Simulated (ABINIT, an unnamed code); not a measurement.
KRb2GaF6 (Fm-3m), treated twice.

```cif
data_structure
_symmetry_space_group_name_H-M 'P 1'
_symmetry_Int_Tables_number 1
_cell_length_a 6.1922
_cell_length_b 6.1922
_cell_length_c 6.1922
_cell_angle_alpha 60.000
_cell_angle_beta 60.000
_cell_angle_gamma 60.000
_cell_volume 167.89
loop_
_atom_site_label
_atom_site_type_symbol
_atom_site_fract_x
_atom_site_fract_y
_atom_site_fract_z
_atom_site_occupancy
K1 K 0.50000 0.50000 0.50000 1
Rb2 Rb 0.75000 0.75000 0.75000 1
Rb3 Rb 0.25000 0.25000 0.25000 1
Ga4 Ga 0.00000 0.00000 0.00000 1
F5 F 0.78344 0.21656 0.78344 1
F6 F 0.21656 0.21656 0.78344 1
F7 F 0.78344 0.78344 0.21656 1
F8 F 0.78344 0.21656 0.21656 1
F9 F 0.21656 0.78344 0.21656 1
F10 F 0.21656 0.78344 0.78344 1
```

The cell and positions are those that the Materials Project relaxed with its own functionals (PBE, PBE+U or r2SCAN), kept fixed.

The first (ABINIT, G0W0 on PBEsol, norm-conserving files, 2×2×2 mesh, 249 bands, screening to 141.5 eV, Godby-Needs plasmon pole) moved the gap on the mesh from 6.19 eV to 9.75 eV.

**Question.** What gap does the second give (ABINIT, G0W0 on PBEsol, norm-conserving files, 2×2×2 mesh, 546 bands, screening to 217.7 eV, Godby-Needs plasmon pole)?

9.77 eV, that is +0.02 eV from the first. More bands and a higher cutoff deepen the correlation part, unequally for the two edges.

In the G0W0 run levels were corrected at 1 k point alone, so a gap called «on the mesh» is the least over those, and an edge elsewhere would be missed.

The 2×2×2 mesh is coarse for this cell, which bears on the long-range parts of exchange and screening.

Measured cost of this study's runs, whether or not they are used above (ABINIT, PBEsol, KRb2GaF6, 10 atoms, cutoff 45 Ha), all on 8 MPI ranks of Arm Neoverse N1, shared host:

| run | k-mesh | bands | screening cutoff | frequencies | wall time |
| --- | --- | --- | --- | --- | --- |
| SCF | 4×4×4 | – | – | – | 2.5 min |
| states at fixed density | 2×2×2 | 600 | – | – | 37 min |
| screening | 2×2×2 | 249 | 5.2 Ha | plasmon pole | 5.1 min |
| G0W0 self-energy | 2×2×2 | 249 | 5.2 Ha | plasmon pole | 39 s |
| screening | 2×2×2 | 546 | 8 Ha | plasmon pole | 19 min |
| G0W0 self-energy | 2×2×2 | 546 | 8 Ha | plasmon pole | 3.4 min |

Each time is that of one step. Some steps read the files of earlier runs, which need not all be listed here.

[Paths, hosts, dates, memory and timing lines, banners, echoed tables and standing remarks are left out of the program output.]

[Logs are printed without paths, hosts, clocks, repeated set-up lines and the standing remarks that a program may print on its own settings, such as how far it seeks lower states.]

[Runs of the session that timed out or met a known fault of the program may be left out.]

[Hosts, paths, dates, database ids (printed as entryN), source tags and the programs' standing remarks are cut or masked in the printed files.]

[G0W0 gaps are taken among the corrected bands and points alone; a level outside them can change the order at an edge.]

[Where the unnamed code stands beside ABINIT at settings called matched, ABINIT's density can come from a denser mesh and the files from another edition; pairs whose starting gaps differed by over 0.03 eV were left out, so agreement reads better than it is.]
